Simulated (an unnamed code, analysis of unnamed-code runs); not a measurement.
# Charge state −1 of V_Na in Na2WO4 (Fd-3m), part 2 of 2

One charge state (−1) of a vacancy in Na2WO4 (Fd-3m), run in a cell of 56 host atoms with 1 Na taken out.

unnamed code; plane-wave PAW DFT, PBEsol; relaxation and single points of a defect supercell at fixed charge in a uniform background.

So far: Starting point; Relaxation, PBEsol.

## (3) Single point on the relaxed structure

Level of this step: plane-wave PAW DFT, PBEsol; single point of a charged defect supercell on the structure relaxed with PBEsol (unnamed code).

This run also reports how far each state near the gap is spread.

Input file qm1.point/input.yaml:

```yaml
crystal:
  checkpoint: "../qm1.relax_smeared.run"
  host: checkpoint
total_charge: -1
basis:
  ecutwfc: 420
  xc_grid: 2
hamiltonian:
  xc: pbesol
kpoints:
  mp_grid: { grid: [1, 1, 1] }
scf:
  occupations: { method: fermi_dirac, width: 0.01 }
  max_iter: 100
output:
  forces: true
  eigenvalues: true
  charged_corrections:
    epsilon: 2.87
    static_epsilon: 6.09
    defect_position: [0.875, 0.375, 0.625]
  eigenstates: { localisation: true }
  populations: true
  band_densities: [{ bands: [v1, v1] }, { bands: [c1, c1] }]
  write_density: true
  write_potential: true
  volumetric_format: npy
checkpoint:
  read: "../qm1.relax_smeared.run"
  write: "../qm1.point.run"
  compress: false
  write_wavefunctions: false
  write_every: 100000
```

Command:

```bash
dft run input.yaml --threads 4 --pin off --max-ram 7536MiB --backend cpu --events-out ev --progress --plain --runs-dir out
```

Numbers of over 12 decimals in the logs are rounded to 6 here.

The program printed:

```text
[...]
crystal.checkpoint: the structure is that of <dir>, a `relax` run, at its step 5: its result, under pbesol at a charge of -1 e; 55 atoms read, 0 with a starting moment; crystal.structure_sha256 for this input is
[...]
Crystal: 55 atoms, lattice volume = 755.835 Å³
Basis set: ecut = 420 eV, 14771 PW (Γ), exchange–correlation on 128×128×128 points (8 copies of the dense FFT grid, shifted against one another)
Bands: 275, of which v1, the nominal top of the filled ones, is band 220 counted from 1 (219 counted from 0)
Symmetry: 1 space group operations
[...]
k-points: 1
[...]
Stability of the state it starts from, as read at its close in the unpolarized treatment: not read negative (Ritz values of 1 − χ₀K, real part plus size of imaginary part, from 0.67 to 1.2, by its mixing steps under no symmetry)
[...]
SCF iter   1: F=—  HF=-122167.964144 eV  |F-HF|=—  |Δ(HF+E_count)|=         —  Δρ=2.14e-6  dr2=4.82e-8  ethr=3.46e-11  ⟨swp⟩=3.0  Hψ=431  notcnv=0
[...]
SCF iter   2: F=-122167.964144 eV  HF=-122167.964144 eV  |F-HF|=8.57e-9  |Δ(HF+E_count)|=   6.24e-9  Δρ=1.19e-6  dr2=1.60e-8  ethr=1.10e-11  ⟨swp⟩=8.0  Hψ=1501  notcnv=0
SCF 1 converged in 2 iterations: F = -122167.964144 eV  dr2 = 1.60e-8
[...]
SCF converged after 2 iterations
Free energy (F): -122167.964144 eV
[...]
Internal energy: -122167.964144 eV  (E = F + TS)
E sigma→0 (E₀):  -122167.964144 eV
Fermi energy:    6.673747 eV
[...]
--- Forces (eV/Å), atoms counted from 1 ---
  atom   1  Na     0.00012728    -0.00053418    -0.00035022
  atom   2  Na     0.00140856     0.00051317     0.00076435
  atom   3  Na     0.00044551     0.00021141    -0.00073977
  [... 3 atoms left out ...]
  atom   7  Na     0.00067208     0.00065661    -0.00055180
  [... 5 atoms left out ...]
  atom  13  Na     0.00022029    -0.00102328     0.00064319
  atom  14  Na    -0.00031297     0.00038288    -0.00007307
  [... 12 atoms left out ...]
  atom  27  O     -0.00110205    -0.00105613     0.00019331
  atom  28  O     -0.00073691    -0.00074164     0.00005712
  [... 9 atoms left out ...]
  atom  38  O     -0.00085969     0.00003816     0.00033245
  [... 3 atoms left out ...]
  atom  42  O     -0.00063847     0.00094337     0.00010242
  [... 3 atoms left out ...]
  atom  46  O      0.00107088     0.00078195    -0.00070910
  [... 7 atoms left out ...]
  atom  54  O      0.00027117     0.00053360    -0.00137774
  [... 1 atom left out ...]
  max |Σ_I F_I| component: 9.87e-5 eV/Å
--- Charged-cell corrections in eV (Makov–Payne, q = -1.000 e, ε = 2.870 of the electrons, 6.090 with the ions) ---
[...]
E_corr1          = +0.781392  (monopole, q²α_M/2εL)
  F Makov-Payne    = n/a  (the rows are of the electrons' constant alone; dft place-levels tells what screens the charge)
[...]
--- Band table (eV) ---
[...]
--- Löwdin populations: 55 sites ---
  site symbol       q [e]
     0     Na      8.2648
     1     Na      8.2682
     2     Na      8.2648
  [... 3 atoms left out ...]
     6     Na      8.2648
  [... 5 atoms left out ...]
    12     Na      8.2648
    13     Na      8.2648
  [... 12 atoms left out ...]
    26      O      6.6886
    27      O      6.6886
  [... 9 atoms left out ...]
    37      O      6.6886
  [... 3 atoms left out ...]
    41      O      6.6886
  [... 3 atoms left out ...]
    45      O      6.6886
  [... 7 atoms left out ...]
    53      O      6.6886
  [... 1 atom left out ...]
  spilling = 0.004714 (of n_electrons = 440.000000)
--- Band densities, each state counted as filled ---
  window                                       electrons  max residual (eV)  cut levels
  bands: [v1, v1]                               2.000000             3.0e-9           1
  bands: [c1, c1]                               2.000000             2.1e-5           0
```

Wall time 4.4 s (4 threads of Arm Neoverse V1, shared host); peak memory 0.86 GiB.

From eigenstates.tsv, first k-point; energies on the run's zero. The participation number counts the atoms that a state is spread over, of 55; bands count from 0.

| spin | band | energy (eV) | occupation | participation | largest share on | share |
| --- | --- | --- | --- | --- | --- | --- |
| both | 214 | 4.091 | 2.00 | 22.2 | O33 | 0.10 |
| both | 215 | 4.091 | 2.00 | 22.2 | O33 | 0.10 |
| both | 216 | 4.140 | 2.00 | 14.5 | O46 | 0.10 |
| both | 217 | 4.166 | 2.00 | 23.6 | O24 | 0.05 |
| both | 218 | 4.200 | 2.00 | 21.6 | O48 | 0.07 |
| both | 219 | 4.200 | 2.00 | 21.6 | O32 | 0.08 |
| both | 220 | 9.140 | 0.00 | 52.1 | W19 | 0.02 |
| both | 221 | 9.378 | 0.00 | 9.5 | W22 | 0.21 |
| both | 222 | 9.378 | 0.00 | 9.5 | W17 | 0.21 |
| both | 223 | 9.415 | 0.00 | 11.3 | W17 | 0.19 |
| both | 224 | 9.415 | 0.00 | 11.3 | W22 | 0.19 |

Under PBEsol at the zone centre alone, the highest filled state is spread over 22 of 55 atoms, and the lowest empty one, 4.94 eV above it, is spread over 52 of 55 atoms.

Valence electrons by atom (Löwdin), nearest atoms first, with the excess over far atoms of the same element, which can also hold differences between inequivalent host sites (the log counts sites from 0):

| atom | distance from the centre (Å) | electrons | excess |
| --- | --- | --- | --- |
| O54 | 2.51 | 6.689 | -0.058 |
| O27 | 2.52 | 6.689 | -0.058 |
| O46 | 2.52 | 6.689 | -0.058 |
| O42 | 2.52 | 6.689 | -0.058 |
| O28 | 2.52 | 6.689 | -0.058 |
| O38 | 2.53 | 6.689 | -0.058 |
| Na3 | 3.08 | 8.265 | -0.005 |
| Na7 | 3.08 | 8.265 | -0.005 |

Smooth density of the highest filled band in the ac plane at fractional y = 0.375, through the centre, with atoms of Na and O within 0.45 Å of it.

Ten steps, logarithmic in the rise over the least value, from '_' (0.00 Å⁻³) to '@' (0.12 Å⁻³), each cell a mean:
```
______________..::--::..______________..::++##%%**::
..____________::==**++..______________..::++@@@@**::
::____________::==##++::..______________..--**@@%%==
::____________..--##%%++::________________..++%%##==
..______________--****==::________________..--++==--
__..::::..______..----::..__..______________..::::..
..::==++--::::..__....__..::--::..__________________
..==##%%####++--..______::==****--::::______________
..==##@@@@@@**--..____..--**@@@@##**==..____________
..--====%%%%**--..____..--**%%@@@@##==::____________
__......====--..________::--==++##**--..____________
________......__........__....::----::..____..______
______________..--====--________....__..::----::..__
______________::++%%##==..____________..--++**++::__
______________..==####==..____________::==%%@@**::__
________________..++**++::____________..--**@@%%++::
..______________..--==--..______________::**@@@@**--
__________________..::..________________::==****==::
..::::..____________________..::::....__..::----::..
::==**==::....____________..--++++====::____....____
--**%%##++--..____________::==**##%%**--..__________
::++##****==::____________..::==++%%**--..__________
..::::--==::..__________________::==--..__..::::..__
______......______....____________....__..--====--..
```
Columns run along a (9.1 Å), rows up along c (9.1 Å). Atoms in or near the plane, at fractional coordinates: Na at (0.11, 0.38), Na at (0.64, 0.86), Na at (0.38, 0.12), O at (0.15, 0.64), O at (0.63, 0.13), O at (0.37, 0.87), O at (0.86, 0.35), O at (0.12, 0.12), O at (0.60, 0.61), O at (0.38, 0.38), O at (0.89, 0.90).

Smooth density of the lowest empty band in the ac plane at fractional y = 0.375, through the centre, with atoms of Na and O within 0.45 Å of it.

Ten steps, logarithmic in the rise over the least value, from '0' (0.01 × 1e-2 Å⁻³) to '9' (1.91 × 1e-2 Å⁻³), each cell a mean:
```
46677765421234432344430330
57777764135303322234304883
57888763379712235423206983
56788752599712235523205761
56777652366324432233310102
45555543344445443334332123
32234224666665432233333333
20588615777764102012333333
10688525788762367501333333
20353036778751699601333333
32000356777751477312333333
33333455566542222344332233
43223443222124666655310023
32342331588515777765224302
32563221799516788775278612
32342220576236778875389502
44223332121256777765166214
54222344333556666554212345
52120244434556542223455666
43785034344355325633677776
45996133366343158953678877
44874144355333169954677776
31331455433343125414667665
33345666544444310135555433
```
Columns run along a (9.1 Å), rows up along c (9.1 Å). Atoms in or near the plane, at fractional coordinates: Na at (0.11, 0.38), Na at (0.64, 0.86), Na at (0.38, 0.12), O at (0.15, 0.64), O at (0.63, 0.13), O at (0.37, 0.87), O at (0.86, 0.35), O at (0.12, 0.12), O at (0.60, 0.61), O at (0.38, 0.38), O at (0.89, 0.90).

Electrostatic potential energy in the ac plane at fractional y = 0.375, through the centre, with atoms of Na and O within 0.45 Å of it. With pseudopotentials it is smooth inside the atoms' cores, unlike the true potential.

Values in eV, 13 rows by 16 columns, each cell a mean:
```
  3   6   9  10  10   3   0   9   8   2  -4   5   9  -4 -22  -4
  9   9   9   8   5 -29 -34   3   6 -24 -42 -11   8 -12 -33  -5
 11  10   8   4   2  -6  -7   9   8  -5 -16   1   9  10   8  11
 12   8  -3   0   2   5   9  11  10   7   8  10  11  12  12  12
 12  -7 -38 -18   7   8   9   9   1 -30 -16  10  12  12  12  12
 11   6  -8   3  10  10   7   5  -1 -25 -11  11  12  12  12  12
  8   4   4   8  11   9   5   1   1   6  10  12  12  12  12  11
  2 -31 -32   1   8 -17 -32  -3   6   8   9  10   9  -7  -6   9
  4 -21 -21   3   9 -10 -22   3  10   9   8   7   1 -33 -30   6
 10   7   7   9   9   8   7   9  11  10   7   2   1   0   4  10
  9  -8  -9   8   6 -12 -20   2   9  -6 -20  -2   4   7   9  10
  4 -30 -31   4   4 -29 -38  -4   8 -17 -33  -3   9   9   8   7
  1   1   3  10   9   3   0   7   9   8   5  10  11  10   7   3
```
Columns run along a (9.1 Å; values clipped at the 3rd and 97th percentile), rows up along c (9.1 Å). Atoms in or near the plane, at fractional coordinates: Na at (0.11, 0.38), Na at (0.64, 0.86), Na at (0.38, 0.12), O at (0.15, 0.64), O at (0.63, 0.13), O at (0.37, 0.87), O at (0.86, 0.35), O at (0.12, 0.12), O at (0.60, 0.61), O at (0.38, 0.38), O at (0.89, 0.90).

From the caveats of place-levels on the PBEsol run of this state at the zone centre alone, each cut to its opening words:

- charge −1: it parts from the run at its places by a charge that spreads by about 3.5 Å along one vector (1.6 Å or more is wide), by its potential at epsilon 2.87, taken [...]
- charge −1: its only k-point is the zone centre, where a defect's energies can be off by tenths of an eV or more

## (4) Outcome

```yaml
charge: −1
total_moment: none, the run has no spin polarisation
energy_gained_in_the_first_finished_relaxation_of_this_state_as_set_up: 1.67 eV, from the randomly displaced start
largest_displacement_from_the_ideal_sites: 0.14 Å
atoms_nearest_to_the_centre: O 2.51, O 2.52, O 2.52, O 2.52, O 2.52, O 2.53 Å
highest_filled_state_at_the_first_k_point: spread over 22 of 55 atoms
lowest_empty_state_at_the_first_k_point: 4.94 eV above it, spread over 52 of 55 atoms
```

**Reading.** At charge −1 the cell relaxes by 1.67 eV from its start (a figure that depends in part on that start) in its first finished relaxation; after the last one (PBEsol) atoms stand up to 0.14 Å from the ideal sites; at the first k-point the highest filled state is spread over 22 of 55 atoms and the lowest empty one lies 4.94 eV above it. place-levels (PBEsol) holds charge −1 at 0 μB, and puts (0/−1) at 0.31 eV above the valence top, with a gap of 4.98 eV. The energy fell by 1.666 eV from the randomly displaced start; against the sites as typed, Na14 ends farthest off, by 0.14 Å, once the mean shift is taken out. Against a neutral run at the same places, place-levels reads the difference in charge as wide (3.50 Å where it is widest against the cell, wide from 1.58 Å); the carrier so read can be that of either run. Limits: sampling at the zone centre alone can move energies of charged and open-shell states by tenths of an eV or more in cells of this size; PBEsol makes the gap too small and tends to spread out bound carriers; spin–orbit coupling, which can matter with heavy atoms, is left out.

[Logs are printed without paths, hosts, clocks, repeated set-up lines and the standing remarks that a program may print on its own settings, such as how far it seeks lower states.]

[Hosts, paths, dates, database ids (printed as entryN), source tags and the programs' standing remarks are cut or masked in the printed files.]

[A defect's name tells the site on which it was built; relaxed atoms can leave that site.]

[For some hosts the program warned that the k-mesh of the response run may be too coarse for force constants and the static dielectric constant; such warnings are not shown here.]
